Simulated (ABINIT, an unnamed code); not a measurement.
# BN (R3m): G0W0 on several meshes in ABINIT, part 2 of 2

Wanted: mesh dependence and cost of G0W0 for BN (R3m).

ABINIT 10.8.3.22 (patched build); LDA and many-body steps on it, plane waves. Known limits of the many-body steps: not at the basis limit; coarse k mesh.

So far. Step 4 (6×6×6): The gap on the mesh goes from 4.13 eV to 5.79 eV, a correction of +1.66 eV. Step 5 (Empty states on the mesh, 4×4×4 mesh, 20 bands): On this mesh the gap is 4.679 eV.

## 7. 4×4×4

This step: G0W0 on LDA, plane waves, norm-conserving pseudopotentials.

run.abi

```
acell 3*1.0 Angstrom
rprim 
  1.251121783212 0.722335498301 3.372934403305
  -1.251121783212 0.722335498301 3.372934403305
  -0.000000000000 -1.444670996678 3.372934403289
ntypat 2
znucl 5 7
natom 2
typat 1 2
xred 
  0.999671200000 0.999671200000 0.999671200000
  0.332761800000 0.332761800000 0.332761800000
pp_dirpath "pseudos"
pseudos "B.upf, N.upf"
ecut 36
ngkpt 4 4 4
nshiftk 1
shiftk 0 0 0
kptopt 1
chksymbreak 0
istwfk *1
occopt 1
irdwfk 1
optdriver 4
nband 16
gwcalctyp 0
ecutsigx 36
symsigma 1
nkptgw 3
kptgw 
  -0.2500000000 0.2500000000 0.0000000000
  0.5000000000 0.5000000000 0.0000000000
  0.0000000000 0.0000000000 0.0000000000
bdgw 
  3 6
  3 6
  3 7
ecuteps 4.2
irdscr 1
ppmodel 1
indata_prefix "in"
outdata_prefix "out"
tmpdata_prefix "tmp"
```

Started as:

```sh
> abinit run.abi > log
```

Numbers of over 12 decimals in the logs are rounded to 6 here.

Output:

```text
.Version 10.8.3.22 of ABINIT. v10.8.2 released Aug 2026.

 Symmetries : space group R3 m (#160); Bravais hR (rhombohedral)
[... echo of the input left out ...]
== DATASET  1 ==================================================================
-   mpi_nproc: 1, omp_nthreads: -1 (-1 if OMP is not activated)

--- !DatasetInfo
iteration_state: {dtset: 1, }
dimensions: {natom: 2, nkpt: 13, mband: 16, nsppol: 1, nspinor: 1, nspden: 1, mpw: 1285, }
cutoff_energies: {ecut:  36.0, pawecutdg:  -1.0, }
electrons: {nelect:   8.00000000E+00, charge:   0.00000000E+00, occopt:   1.00000000E+00, tsmear:   1.00000000E-02, }

 SIGMA: Calculation of the GW corrections

 Based on a program developped by R.W. Godby, V. Olevano, G. Onida, and L. Reining.
 Incorporated in ABINIT by V. Olevano, G.-M. Rignanese, and M. Torrent.
.Using double precision arithmetic ; gwpc =  8

[... cell and pseudopotentials left out ...]
--------------------------------------------------------------------------------

 ==== K-mesh for the wavefunctions ====
 Number of points in the irreducible wedge :    13
[... list of points left out ...]
 Together with  6 symmetry operations and time-reversal symmetry
 yields    64 points in the full Brillouin Zone.

 ==== Q-mesh for screening function ====
 Number of points in the irreducible wedge :    13
[... list of points left out ...]
 Together with  6 symmetry operations and time-reversal symmetry
 yields    64 points in the full Brillouin Zone.

 vcoul_init : cutoff-mode = AUXILIARY_FUNCTION
 q-points for optical limit:   1
     1)      0.000010    0.000020    0.000030
 setmesh: FFT mesh size selected  =    40x   40x   40
          total number of points  =        64000

 Number of electrons calculated from density =    8.0000; Expected =    8.0000
[...]
number of plane-waves for wavefunctions          1259
 number of bands                                    16
 number of q-points in IBZ                          13
 number of frequencies                               2
 number of real frequencies                          1
 number of imag frequencies                          1

 matrix elements of self-energy operator (all in [eV])

 Perturbative Calculation

--- !SelfEnergy_ee
iteration_state: {dtset: 1, }
kpoint     : [  -0.250,    0.250,    0.000, ]
spin       : 1
KS_gap     :    6.314
QP_gap     :    8.320
Delta_QP_KS:    2.007
data: !SigmaeeData |
     Band     E0 <VxcDFT>   SigX SigC(E0)      Z dSigC/dE  Sig(E)    E-E0       E
        3  -3.405 -16.396 -22.369   4.691   0.788  -0.268 -17.406  -1.010  -4.415
        4   1.848 -16.057 -19.536   3.126   0.806  -0.240 -16.342  -0.284   1.563
        5   8.161 -11.896  -6.017  -3.795   0.827  -0.210 -10.174   1.722   9.884
[...]
--- !SelfEnergy_ee
iteration_state: {dtset: 1, }
kpoint     : [   0.500,    0.500,    0.000, ]
spin       : 1
KS_gap     :    5.326
QP_gap     :    7.262
Delta_QP_KS:    1.936
data: !SigmaeeData |
     Band     E0 <VxcDFT>   SigX SigC(E0)      Z dSigC/dE  Sig(E)    E-E0       E
[...]
--- !SelfEnergy_ee
iteration_state: {dtset: 1, }
kpoint     : [   0.000,    0.000,    0.000, ]
spin       : 1
KS_gap     :    6.183
QP_gap     :    7.691
Delta_QP_KS:    1.508
data: !SigmaeeData |
     Band     E0 <VxcDFT>   SigX SigC(E0)      Z dSigC/dE  Sig(E)    E-E0       E
[...]
6  14.067 -14.384  -7.315  -3.828   0.836  -0.196 -11.674   2.711  16.778
        7  14.067 -14.384  -7.315  -3.828   0.836  -0.196 -11.674   2.711  16.778

== END DATASET(S) ==============================================================
================================================================================

 -outvars: echo values of variables after computation  --------
           etotal      0.0000000000E+00
            nband          16
             nkpt          13
          spgroup         160
 [... the other variables as echoed above ...]

 Calculation completed.
```

Numbers from this step:

| Item | Value |
| --- | --- |
| G0W0 gap on the points computed | 6.449 eV |
| starting gap on the mesh | 4.679 eV |
| k of the valence top | -0.25, 0.25, 0 |
| k of the conduction bottom | 0.5, 0.5, 0 |
| Z at the valence top | 0.806 |
| Z at the conduction bottom | 0.839 |
| least direct G0W0 gap on the computed points | 7.262 eV |

Against G0W0 in ABINIT (6×6×6 mesh, 16 bands, screening to 114.3 eV, Godby-Needs plasmon pole), the gap moves by +0.661 eV.

## 8. Empty states on the mesh, 8×8×8 mesh, 20 bands

This step: DFT, LDA, plane waves, norm-conserving pseudopotentials.

run.abi

```
acell 3*1.0 Angstrom
rprim 
  1.251121783212 0.722335498301 3.372934403305
  -1.251121783212 0.722335498301 3.372934403305
  -0.000000000000 -1.444670996678 3.372934403289
ntypat 2
znucl 5 7
natom 2
typat 1 2
xred 
  0.999671200000 0.999671200000 0.999671200000
  0.332761800000 0.332761800000 0.332761800000
pp_dirpath "pseudos"
pseudos "B.upf, N.upf"
ecut 36
ngkpt 8 8 8
nshiftk 1
shiftk 0 0 0
kptopt 1
chksymbreak 0
iscf -2
irdden 1
istwfk *1
nband 20
nbdbuf 4
tolwfr 1e-09
nstep 60
prtvol 0
indata_prefix "in"
outdata_prefix "out"
tmpdata_prefix "tmp"
```

Started as:

```sh
> abinit run.abi > log
```

Output:

```text
.Version 10.8.3.22 of ABINIT. v10.8.2 released Aug 2026.

 Symmetries : space group R3 m (#160); Bravais hR (rhombohedral)
[... echo of the input left out ...]
== DATASET  1 ==================================================================
-   mpi_nproc: 1, omp_nthreads: -1 (-1 if OMP is not activated)

--- !DatasetInfo
iteration_state: {dtset: 1, }
dimensions: {natom: 2, nkpt: 65, mband: 20, nsppol: 1, nspinor: 1, nspden: 1, mpw: 1288, }
cutoff_energies: {ecut:  36.0, pawecutdg:  -1.0, }
[...]
-0.55710   -0.06641    0.04027    0.04027    0.26749    0.51694    0.51694    0.56392
   0.63331    1.03164    1.09647    1.15891    1.15891    1.24824    1.24824    1.41701
   1.55141    1.61222    1.61227    1.64872
 prteigrs : prtvol=0 or 1, do not print more k-points.

== END DATASET(S) ==============================================================
================================================================================

 -outvars: echo values of variables after computation  --------
            nband          20
             nkpt          65
          spgroup         160
 [... the other variables as echoed above ...]

 Calculation completed.
```

Numbers from this step:

- gap: 4.138 eV
- k of the valence top: -0.125, 0.5, 0.125
- k of the conduction bottom: 0.5, 0.5, 0
- least direct gap: 4.836 eV
- k points computed: 65
- lowest point of the top converged band, above the valence top: 32.93 eV

On this mesh the gap is 4.138 eV.

## 9. Screening, 8×8×8 mesh, 16 bands, screening to 114.3 eV

This step: RPA screening on LDA, plane waves, norm-conserving pseudopotentials.

run.abi: that of step 8 with these lines changed.

```diff
@@ -20,10 +20,11 @@
 chksymbreak 0
-iscf -2
-irdden 1
 istwfk *1
-nband 20
-nbdbuf 4
-tolwfr 1e-09
-nstep 60
-prtvol 0
+occopt 1
+irdwfk 1
+optdriver 3
+nband 16
+ecuteps 4.2
+inclvkb 2
+awtr 1
+symchi 1
 indata_prefix "in"
```

Started as:

```sh
> abinit run.abi > log
```

Output:

```text
.Version 10.8.3.22 of ABINIT. v10.8.2 released Aug 2026.

 Symmetries : space group R3 m (#160); Bravais hR (rhombohedral)
[... echo of the input left out ...]
== DATASET  1 ==================================================================
-   mpi_nproc: 1, omp_nthreads: -1 (-1 if OMP is not activated)

--- !DatasetInfo
iteration_state: {dtset: 1, }
dimensions: {natom: 2, nkpt: 65, mband: 16, nsppol: 1, nspinor: 1, nspden: 1, mpw: 1288, }
cutoff_energies: {ecut:  36.0, pawecutdg:  -1.0, }
[...]
--------------------------------------------------------------------------------
[... chi0 elements left out ...]
 For q-point:  0.000010 0.000020 0.000030
  dielectric constant =   3.8850
  dielectric constant without local fields =   4.2156

  Average fulfillment of the sum rule on Im[epsilon] for q-point    1 :     34.86  [%]
[... wings left out ...]
  q-point number  2        q = ( 0.125000, 0.000000, 0.000000) [r.l.u.]
--------------------------------------------------------------------------------
[... chi0 elements left out ...]
  Average fulfillment of the sum rule on Im[epsilon] for q-point    2 :     77.24  [%]

 [... 63 further q-points ...]
```

Numbers from this step:

```yaml
eps_infinity_with_local_fields_on_this_mesh_along_the_program_s_q_direction: 3.885
the_same_without_local_fields: 4.216
plasma_frequency: 24.56 eV
plane_waves_in_the_screening_matrix: 53
```

## 10. 8×8×8

This step: G0W0 on LDA, plane waves, norm-conserving pseudopotentials.

run.abi: that of step 9 with these lines changed.

```diff
@@ -23,8 +23,21 @@
 irdwfk 1
-optdriver 3
+optdriver 4
 nband 16
+gwcalctyp 0
+ecutsigx 36
+symsigma 1
+nkptgw 4
+kptgw 
+  -0.1250000000 0.5000000000 0.1250000000
+  0.5000000000 0.5000000000 0.0000000000
+  -0.3750000000 0.3750000000 0.0000000000
+  0.0000000000 0.0000000000 0.0000000000
+bdgw 
+  3 6
+  3 6
+  3 6
+  3 7
 ecuteps 4.2
-inclvkb 2
-awtr 1
-symchi 1
+irdscr 1
+ppmodel 1
 indata_prefix "in"
```

Started as:

```sh
> abinit run.abi > log
```

Output:

```text
.Version 10.8.3.22 of ABINIT. v10.8.2 released Aug 2026.

 Symmetries : space group R3 m (#160); Bravais hR (rhombohedral)
[... echo of the input left out ...]
== DATASET  1 ==================================================================
-   mpi_nproc: 1, omp_nthreads: -1 (-1 if OMP is not activated)

--- !DatasetInfo
iteration_state: {dtset: 1, }
dimensions: {natom: 2, nkpt: 65, mband: 16, nsppol: 1, nspinor: 1, nspden: 1, mpw: 1288, }
cutoff_energies: {ecut:  36.0, pawecutdg:  -1.0, }
[...]
Band     E0 <VxcDFT>   SigX SigC(E0)      Z dSigC/dE  Sig(E)    E-E0       E
[...]
6  14.067 -14.384  -7.413  -3.885   0.835  -0.198 -11.809   2.575  16.642
        7  14.067 -14.384  -7.413  -3.885   0.835  -0.198 -11.809   2.575  16.642

== END DATASET(S) ==============================================================
================================================================================

 -outvars: echo values of variables after computation  --------
           etotal      0.0000000000E+00
            nband          16
             nkpt          65
          spgroup         160
 [... the other variables as echoed above ...]

 Calculation completed.
```

Numbers from this step:

```
G0W0 gap on the mesh                         : 5.757 eV
starting gap on the mesh                     : 4.138 eV
k of the valence top                         : -0.125, 0.5, 0.125
k of the conduction bottom                   : 0.5, 0.5, 0
least direct G0W0 gap on the computed points : 6.583 eV
```

Against G0W0 in ABINIT (6×6×6 mesh, 16 bands, screening to 114.3 eV, Godby-Needs plasmon pole), the gap moves by −0.031 eV.

## 11. Side by side

```tsv
run	mesh	bands	screening cutoff (eV)	DFT gap (eV)	gap on the mesh (eV)	direct (eV)	ε∞ used
6×6×6	6×6×6	16	114.3	4.132	5.788	6.328	3.87
4×4×4	4×4×4	16	114.3	4.679	6.449	7.262	3.86
8×8×8	8×8×8	16	114.3	4.138	5.757	6.583	3.88
```

## 12. Summary of results

| Quantity | Value |
| --- | --- |
| 6×6×6 | 5.788 eV |
| 4×4×4 | 6.449 eV |
| 8×8×8 | 5.757 eV |
| known limits | not at the basis limit; coarse k mesh |

What this shows: 4×4×4: +0.661 eV against 6×6×6, +0.547 eV of it in the start. 8×8×8: −0.031 eV against 6×6×6, +0.006 eV of it in the start. Bands and cutoff are finite, so the gap is not at the basis limit. The miss can reach some tenths of an eV and take either sign; the mesh is an error of its own. A denser mesh or path gives a starting gap of 4.08 eV: the GW mesh misses a band edge, so its gaps are not the fundamental one.

[Paths, hosts, dates, memory and timing lines, banners, echoed tables and standing remarks are left out of the program output.]

[Logs are printed without paths, hosts, clocks, repeated set-up lines and the standing remarks that a program may print on its own settings, such as how far it seeks lower states.]

[Runs of the session that timed out or met a known fault of the program may be left out.]

[Hosts, paths, dates, database ids (printed as entryN), source tags and the programs' standing remarks are cut or masked in the printed files.]

[G0W0 gaps are taken among the corrected bands and points alone; a level outside them can change the order at an edge.]

[Where the unnamed code stands beside ABINIT at settings called matched, ABINIT's density can come from a denser mesh and the files from another edition; pairs whose starting gaps differed by over 0.03 eV were left out, so agreement reads better than it is.]
